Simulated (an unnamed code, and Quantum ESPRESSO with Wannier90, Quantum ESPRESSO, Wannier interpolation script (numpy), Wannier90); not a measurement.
**Do two codes agree on the Hall response of PdRh?**

The same cell of PdRh goes through two programs. Which numbers are robust?

Method: PBE, plane waves, spinors with spin–orbit coupling; Wannier interpolation, in the unnamed code, and Quantum ESPRESSO with Wannier90.

In doubt: a PseudoDojo file used here is known to give poor structures and forces (steps 5, 6, 7, 8), which bears on pressures, cells, forces and phonons.

## Step 1: The starting structure

The structure is trigonal, space group R-3m (No. 166). Conventional cell: a = 2.758 Å, b = 2.758 Å, c = 13.486 Å, α = 90.00°, β = 90.00°, γ = 120.00°. Pd has 6 Rh at 2.75 Å and 6 Pd at 2.76 Å nearest. Nearest to Rh lie 6 Pd at 2.75 Å and 6 Rh at 2.76 Å. Farther neighbours are not listed.

The cell is taken from the Materials Project. The cell comes from a database of computed structures and need not be a phase that has been made.

## Step 2: SCF on spinors, the unnamed code

Without spin–orbit coupling the spin Hall conductivity of a non-magnetic crystal vanishes, so the run uses two-component states. It also sets the energy scale for the windows of the Wannier step. A path through the zone is solved too, as a test for the model.

Contents of input.yaml:

```yaml
crystal:
  lattice:
    - [1.3792149729, 0.7962901359, 4.4952460509]
    - [-1.3792149729, 0.7962901359, 4.4952460509]
    - [0.0, -1.5925802718, 4.4952460509]
  atoms:
    - { symbol: Pd, position: [0.0, 0.0, 0.0] }
    - { symbol: Rh, position: [0.5, 0.5, 0.5] }
kpoints:
  mp_grid: { grid: [9, 9, 9] }
  band_path:
    path:
      - [0.0, 0.0, 0.0]
      - [0.5, 0.5, 0.5]
      - [0.812414162, 0.187585838, 0.5]
      - [0.5, -0.187585838, 0.187585838]
      - [0.5, 0.0, 0.0]
      - [0.0, 0.0, 0.0]
    npoints: 15
scf:
  occupations: { method: fermi_dirac, width: 0.05 }
  n_extra_bands: 19
  max_iter: 120
hamiltonian:
  xc: pbe
magnetization:
  noncollinear: true
  spin_orbit: true
output:
  write_bands: true
  eigenvalues: true
checkpoint:
  write: ck
```

Launch:

```bash
dft run input.yaml --threads 2 --pin off --max-ram 6144MiB --backend cpu --events-out ev --progress --plain --runs-dir out
```

Numbers of over 12 decimals in the logs are rounded to 6 here.

Output:

```text
[...]
k-point 0: bands = [... 31 lower, 18.9334, 18.9597, 18.9597, 20.2711, 20.2711, 20.4471, 20.4471, 20.9362, ... 15 higher]
  k-point 1: bands = [... 31 lower, 18.6564, 19.0012, 19.0012, 19.0446, 19.0446, 20.2434, 20.2434, 22.7297, ... 15 higher]
  k-point 2: bands = [... 31 lower, 18.0704, 18.6414, 18.6414, 19.3834, 19.3834, 19.9585, 19.9585, 24.7144, ... 15 higher]
  k-point 84: bands = [... 31 lower, 18.1459, 18.4685, 18.4685, 18.9382, 18.9382, 19.6846, 19.6846, 20.0973, ... 15 higher]
[key lines of the parts left out:]
SCF converged after 10 iterations
Magnetization: |M| = 0.0000 μB,  M = (+0.0000, +0.0000, +0.0000) μB
Free energy (F): -13379.450330 eV
Fermi energy:    20.061720 eV
```

Elapsed: 20 s, on 2 threads of Arm Neoverse V2, shared host; peak memory 0.53 GiB.

This step gave:

```
Fermi energy : 20.06 eV
```

The run, held to time reversal, converged; its Fermi energy lies at 20.06 eV on this program's zero.

## Step 3: The Wannier set

The dense sums are done on a tight-binding model made from this coarse mesh. The frozen window covers the Fermi energy, where the model has to be best; the outer window reaches high to give the trial orbitals states to project on.

Trial orbitals: Pd 5s, Pd 5p, Pd 4d, Rh 5s, Rh 5p and Rh 4d (36 spinor functions). The windows are counted from the Fermi energy of the run before: outer to 41.2 eV above it, frozen to 3.0 eV.

input.yaml, the sections that differ from step 2:

```yaml
kpoints:
  mp_grid: { grid: [9, 9, 9] }
checkpoint:
  read: ck
output:
  wannier:
    kmesh: [6, 6, 6]
    projections:
      - { species: Pd, l: s, shell: 5 }
      - { species: Pd, l: p, shell: 5 }
      - { species: Pd, l: d, shell: 4 }
      - { species: Rh, l: s, shell: 5 }
      - { species: Rh, l: p, shell: 5 }
      - { species: Rh, l: d, shell: 4 }
    seedname: w
    disentanglement: { window: [12.6, 61.31], frozen_window: [12.6, 23.06] }
# crystal, scf, hamiltonian, magnetization: as in step 2
```

Output:

```text
[...]
Pd: the file doesn't list 5s, so it is added from the neutral free atom; the dataset's partial waves leave at most 7.1e-5 of an orbital's norm unspanned inside its sphere
Pd: the file doesn't list 5p, so it is added from the neutral free atom; the dataset's partial waves leave at most 3.7e-4 of an orbital's norm unspanned inside its sphere
[...]
k-point 0: bands = [... 31 lower, 18.9334, 18.9597, 18.9597, 20.2710, 20.2710, 20.4471, 20.4471, 20.9362, ... 15 higher]
  k-point 1: bands = [... 31 lower, 18.6564, 19.0012, 19.0012, 19.0446, 19.0446, 20.2434, 20.2434, 22.7297, ... 15 higher]
  k-point 2: bands = [... 31 lower, 18.0704, 18.6414, 18.6414, 19.3834, 19.3834, 19.9585, 19.9585, 24.7144, ... 15 higher]
  k-point 84: bands = [... 31 lower, 18.1459, 18.4685, 18.4685, 18.9382, 18.9382, 19.6846, 19.6846, 20.0973, ... 15 higher]
[key lines of the parts left out:]
SCF converged after 3 iterations
Magnetization: |M| = 0.0000 μB,  M = (+0.0000, +0.0000, +0.0000) μB
Free energy (F): -13379.450330 eV
Fermi energy:    20.061712 eV
```

It took 73 s on 2 threads; peak memory 1.5 GiB; 2.3 min of CPU time.

The run wrote the overlaps, projections and energies for the next step.

## Step 4: Sums over the zone

The spin Berry curvature peaks sharply where spin–orbit coupling splits states near the Fermi energy, so the sum is repeated on finer meshes, and a temperature smooths the occupation step.

A script picks the subspace from the projections, lowers the spread by a short descent, and takes spin and orbital operators from the orthonormalised projections. Pairs of states closer than 0.02 eV are damped in the spin and orbital sums (the key broadening serves the optics alone). Meshes are rounded to multiples of the Wannier mesh, and the results are averaged over the point group, which imposes its zeros and equalities. The tops of the windows are set anew from the energies on the Wannier mesh. The key l_leaves_out drops the listed p shells from the orbital operator. 

Contents of berry.in:

```
seed = w
model = projections
fermi_energy = 20.06172
temperature = 300
threads = 2
electrons = 19
meshes = 18 18 18  36 36 36  54 54 54
reduce_mesh = true
outer_window = 12.6 60.97
frozen_window = 12.6 23.06
subspace_iterations = 15
spread_steps = 150
start = atomic
l_leaves_out = 2 5  # p shells of the metals
broadening = 0.1
bands_file = bands.tsv
path = 0 0 0  0.5 0.5 0.5  0.81241416 0.18758584 0.5  0.5 -0.18758584 0.18758584  0.5 0 -0  0 0 0
check_window = 1.5
```

Launch:

```bash
python berry.py berry.in
```

Output:

```text
Wannier interpolation of Berry-phase quantities

 bands 88, functions 36, k-points 216 (6 6 6), neighbours 8
 states in the outer window: 64 to 70; frozen: 20 to 24
 subspace: Omega_I = 28.4576 A^2 after 15 iterations; least singular value of the projections 3.92e-02; spread descent 65 steps; share on the trial orbitals 0.9913
 total spread 46.0946 A^2
   n      centre (A)                     spread (A^2)
   1    0.0000    0.0000    0.0000     1.6132
   2    0.0000    0.0000    0.0000     1.6132
   3    0.0000    0.0000    0.0000     2.1304
   4    0.0000    0.0000    0.0000     2.1304
   5    0.0000    0.0000    0.0000     2.0451
   6    0.0000    0.0000    0.0000     2.0451
[...]
sums are averaged over 24 operations of the point group (12 with time reversal)
 Fermi level of the model for 19 electrons at 300 K: 20.0774 eV (+16 meV from the typed one)

 bands on the path within 1.5 eV of the Fermi level: miss against the run's own, r.m.s. 3.4 meV, largest 40 meV (1168 levels)
 model ready after 39 s

 anomalous Hall conductivity at the Fermi level (S/cm)
   mesh            T = 0: yz          zx          xy    |  T: yz          zx          xy       seconds   points summed
   18   18   18          0.0         0.0         0.0  |         0.0         0.0         0.0       8.4      5832
   36   36   36          0.0         0.0         0.0  |         0.0         0.0         0.0       9.9      6912
   54   54   54          0.0         0.0         0.0  |         0.0         0.0         0.0      25.4     18360
 mesh 18 18 18: spin Hall z:xy x:yz y:zx     956.1    1291.1    1301.7; orbital    2214.9    1080.2    2294.0; Nernst   0.000   0.000   0.000
 mesh 36 36 36: spin Hall z:xy x:yz y:zx    1017.6    1345.8    1367.3; orbital    2341.1    1142.6    2234.0; Nernst   0.000   0.000   0.000
 mesh 54 54 54: spin Hall z:xy x:yz y:zx    1101.4    1331.8    1333.6; orbital    2329.6    1110.2    2248.5; Nernst   0.000   0.000   0.000
 largest part removed by the averaging on the shifted mesh 18 18 18 (noise of model and mesh): ahc 0, shc 189, ohc 138

 at the Fermi level, T = 300 K: states below 19.000, density of states 3.724 /eV a cell
[...]
plasma energies xx yy zz (eV):    6.943    6.943    6.958
[...]
spin Hall conductivity ((hbar/e) S/cm); rows current, columns field
   x       -27.1        0.0        0.0
             0.0       27.1     1331.8
             0.0    -1333.6        0.0
   y         0.0       27.1    -1331.8
            27.1        0.0        0.0
          1333.6        0.0        0.0
   z         0.0     1101.4        0.0
         -1101.4        0.0        0.0
             0.0        0.0        0.0
 orbital (atom-centred) Hall conductivity ((hbar/e) S/cm); rows current, columns field
   x       517.2        0.0        0.0
             0.0     -517.2     1110.2
             0.0    -2248.5        0.0
   y         0.0     -517.2    -1110.2
          -517.2        0.0        0.0
          2248.5        0.0        0.0
   z         0.0     2329.6        0.0
         -2329.6        0.0        0.0
             0.0        0.0        0.0
[...]
done after 83 s
```

It took 83 s on 2 threads; peak memory 1 GiB; 2.2 min of CPU time.

The model follows the run's bands within 1.5 eV of the Fermi energy to 3.4 meV r.m.s. and 40 meV at worst, inside the 50 and 400 meV that were set as limits.

On the meshes from coarse to fine the spin Hall component z:xy at 300 K reads 956, 1018 and 1101 (hbar/e) S/cm. The last step changes it by about 8 %, in the same direction as the step before and not much less, so it is still drifting.

T = 300 K, mesh [54, 54, 54]. Spin Hall conductivity against shift of the Fermi energy, zero at the neutral filling; values in (hbar/e) S/cm:

```csv
shift of the Fermi energy (eV),z:xy,x:yz,y:zx
-1.50,58.8,66.2,78.6
-1.40,143,230,167
-1.30,95.7,322,243
-1.20,-37.6,284,243
-1.10,-26.1,120,102
-1.00,171,129,134
-0.90,248,197,213
-0.80,352,270,300
-0.65,499,381,473
-0.55,730,526,595
-0.45,971,671,700
-0.35,1124,788,802
-0.25,1051,882,925
-0.15,888,1050,1105
-0.05,958,1240,1280
0.00,1101,1332,1334
0.05,1295,1364,1333
0.15,1524,1330,1257
0.25,1399,1235,1148
0.35,1289,1036,967
0.45,1174,830,801
0.55,960,608,594
0.65,780,458,450
0.80,604,368,365
0.90,469,312,310
1.00,343,264,262
1.10,284,242,240
1.20,245,225,223
1.30,218,214,213
1.40,197,206,205
1.50,179,213,211
```

## Step 5: The state with spin–orbit coupling, Quantum ESPRESSO

The second program starts from the same cell.

Contents of scf.in:

```
&control
  calculation = 'scf', prefix = 'w', outdir = './tmp', pseudo_dir = './pseudo'
/
&system
  ibrav = 0, nat = 2, ntyp = 2
  ecutwfc = 75
  occupations = 'smearing', smearing = 'fd', degauss = 0.003675
  nbnd = 55
  noncolin = .true., lspinorb = .true.
/
&electrons
  conv_thr = 1e-09, mixing_beta = 0.4, mixing_mode = 'plain', electron_maxstep = 100
/
CELL_PARAMETERS angstrom
 1.37921497 0.79629014 4.49524605
 -1.37921497 0.79629014 4.49524605
 0.00000000 -1.59258027 4.49524605
ATOMIC_SPECIES
 Pd 1.0 Pd.upf
 Rh 1.0 Rh.upf
ATOMIC_POSITIONS crystal
 Pd 0.00000000 0.00000000 0.00000000
 Rh 0.50000000 0.50000000 0.50000000
K_POINTS automatic
 9 9 9 0 0 0
```

Launch:

```bash
OMP_NUM_THREADS=1 mpirun -n 2 pw.x -nk 2 -in scf.in > scf.out
```

Output:

```text
[excerpt: banner, timings and solver notes left out]
Program PWSCF v.7.5 starts
     bravais-lattice index     =            0
     lattice parameter (alat)  =       9.0121  a.u.
     unit-cell volume          =     199.8962 (a.u.)^3
     number of atoms/cell      =            2
     number of atomic types    =            2
     number of electrons       =        35.00
     number of Kohn-Sham states=           55
[...]
Called by electrons:
     Called by c_bands:
     Called by *egterg:
     Called by h_psi:
     General routines
     Parallel routines
=------------------------------------------------------------------------------=
   JOB DONE.
=------------------------------------------------------------------------------=
=------------------------------------------------------------------------------=
   JOB DONE.
=------------------------------------------------------------------------------=
[key lines of the parts left out:]
!    total energy              =    -505.50764687 Ry
the Fermi energy is    20.1964 ev
convergence has been achieved in  13 iterations
```

Read from the output:

```yaml
fermi_energy: 20.20 eV
```

The run, held to time reversal, converged; its Fermi energy lies at 20.20 eV on this program's zero.

## Step 6: Non-self-consistent run

This interface needs every point of a uniform mesh, without symmetry, and many empty states for the outer window.

Contents of nscf.in:

```
&control
  calculation = 'nscf', prefix = 'w', outdir = './tmp', pseudo_dir = './pseudo', verbosity = 'low'
/
&system
  ibrav = 0, nat = 2, ntyp = 2
  ecutwfc = 75
  occupations = 'smearing', smearing = 'fd', degauss = 0.003675
  nbnd = 90
  noncolin = .true., lspinorb = .true.
  nosym = .true., noinv = .true.
/
&electrons
  conv_thr = 1e-09, mixing_beta = 0.4, mixing_mode = 'plain', electron_maxstep = 100, diago_full_acc = .true.
/
CELL_PARAMETERS angstrom
 1.37921497 0.79629014 4.49524605
 -1.37921497 0.79629014 4.49524605
 0.00000000 -1.59258027 4.49524605
ATOMIC_SPECIES
 Pd 1.0 Pd.upf
 Rh 1.0 Rh.upf
ATOMIC_POSITIONS crystal
 Pd 0.00000000 0.00000000 0.00000000
 Rh 0.50000000 0.50000000 0.50000000
K_POINTS crystal
216
 0.0000000000 0.0000000000 0.0000000000 0.00462963
 0.0000000000 0.0000000000 0.1666666667 0.00462963
 0.0000000000 0.0000000000 0.3333333333 0.00462963
 ... (the rest of the uniform mesh)
```

Launch:

```bash
OMP_NUM_THREADS=1 mpirun -n 2 pw.x -nk 2 -in nscf.in > nscf.out
```

Output:

```text
[excerpt: banner, timings and solver notes left out]
[banner, memory and clock lines left out]
     bravais-lattice index     =            0
     lattice parameter (alat)  =       9.0121  a.u.
     unit-cell volume          =     199.8962 (a.u.)^3
     number of atoms/cell      =            2
     number of atomic types    =            2
     number of electrons       =        35.00
     number of Kohn-Sham states=           90
     kinetic-energy cutoff     =      75.0000  Ry
     charge density cutoff     =     300.0000  Ry
[...]
Dense  grid:    17567 G-vectors     FFT dimensions: (  50,  50,  50)
     The potential is recalculated from file :
     ./tmp/w.save/charge-density
     Starting wfcs are   38 randomized atomic wfcs +   52 random wfcs
     Band Structure Calculation
     End of band structure calculation
     Number of k-points >= 100: set verbosity='high' to print the bands.
     the Fermi energy is    20.1821 ev
     (compare with:    20.1964 eV, computed in scf)
     XML data file, pseudopotentials, collected wavefunctions
```

## Step 7: The interface to Wannier90

Overlaps between neighbouring points give spreads and the position operator; the spin matrices serve the spin current.

Contents of pw2wan.in:

```
&inputpp
  outdir = './tmp', prefix = 'w', seedname = 'w'
  write_mmn = .true., write_amn = .true., write_spn = .true., spn_formatted = .true.
/
```

Launch:

```bash
OMP_NUM_THREADS=1 mpirun -n 2 pw2wannier90.x -in pw2wan.in > pw2wannier90.out
```

Output:

```text
[excerpt: banner, timings and solver notes left out]
[banner, memory and clock lines left out]
     Reading nscf_save data
     ./tmp/w.save/
     IMPORTANT: XC functional enforced from input :
     Exchange-correlation= PBE
                           (   1   4   3   4   0   0   0)
     Any further DFT definition will be discarded
     Please, verify this is what you really want
     Reading collected, re-writing distributed wavefunctions
      Spin CASE ( non-collinear )
  Wannier mode is: standalone
  -----------------
  *** Reading nnkp
  -----------------
[...]
0.000000    0.000000    0.000000  1  1  1    1.000000
[... cut ...]
  *** Compute  A projections
  Number of local k points =      216
  AMN calculated
  ---------------
  *** Compute  M
  ---------------
  Number of local k points =      216
  MMN calculated
  ------------------
  *** Compute  Spin
  ------------------
  Number of local k points =      216
  SPIN calculated
  *** Orbital terms are not computed
  *** SHC terms are not computed
  ----------------
  *** Write bands
  ----------------
  *** Plot info is not printed
  *** Parity info is not printed
  ------------
  *** Stop pp
  ------------
     Internal routines:
     Internal routines:
```

Hardware: 2 MPI ranks.

## Step 8: Wannier90

The subspace is chosen for smoothness across the zone with the frozen states kept; with no localisation steps the functions are the projections of the trial orbitals on that subspace.

Contents of w.win:

```
num_wann = 36
num_bands = 74
exclude_bands = 1-16
dis_win_max = 63.66
dis_froz_max = 23.2
dis_num_iter = 100
dis_conv_tol = 1e-7
dis_mix_ratio = 0.8
num_iter = 0
conv_tol = 1e-6
conv_window = 4
num_print_cycles = 50
guiding_centres = true
spinors = true
spn_formatted = true
write_u_matrices = true
begin projections
f=0.000000,0.000000,0.000000:s;p;d
f=0.500000,0.500000,0.500000:s;p;d
end projections
begin unit_cell_cart
ang
 1.37921497 0.79629014 4.49524605
 -1.37921497 0.79629014 4.49524605
 0.00000000 -1.59258027 4.49524605
end unit_cell_cart
begin atoms_frac
Pd 0.00000000 0.00000000 0.00000000
Rh 0.50000000 0.50000000 0.50000000
end atoms_frac
mp_grid = 6 6 6
begin kpoints
 0.0000000000 0.0000000000 0.0000000000
 0.0000000000 0.0000000000 0.1666666667
 0.0000000000 0.0000000000 0.3333333333
 ... (the rest of the uniform mesh)
end kpoints
```

Launch:

```bash
OMP_NUM_THREADS=1 mpirun -n 2 wannier90.x w > wannier90.out
```

Output:

```text
[excerpt: banners, tables of k-points and intermediate centres left out]
                                    SYSTEM
                                    ------
                              Lattice Vectors (Ang)
                    a_1     1.379215   0.796290   4.495246
                    a_2    -1.379215   0.796290   4.495246
                    a_3     0.000000  -1.592580   4.495246
                   Unit Cell Volume:      29.62157  (Ang^3)
                        Reciprocal-Space Vectors (Ang^-1)
                    b_1     2.277812   1.315095   0.465913
[...]
 All done: wannier90 exiting
```

Read from the output:

```
gauge-invariant spread : 27.30 Å²
diagonal spread        : 1.34e-4 Å²
off-diagonal spread    : 20.40 Å²
total spread           : 47.70 Å²
```

Interpolated by postw90 (geninterp) along a path through the zone, the model misses the run's bands near the Fermi energy by 4.5 meV r.m.s. (56 meV at most).

(Continued in part 2 of 2.)

[Logs and program files are shortened in this print: banners, set-up blocks, solver, clock and traceback lines can be left out without a mark of their own.]

[Logs are printed without paths, hosts, clocks, repeated set-up lines and the standing remarks that a program may print on its own settings, such as how far it seeks lower states.]

[Hosts, paths, dates, database ids (printed as entryN), source tags and the programs' standing remarks are cut or masked in the printed files.]

[Where a cell is said to come from a database of computed structures, the database is the Materials Project.]

[Lattice constants of own cells that a recipe calls measured were typed without a cited source.]
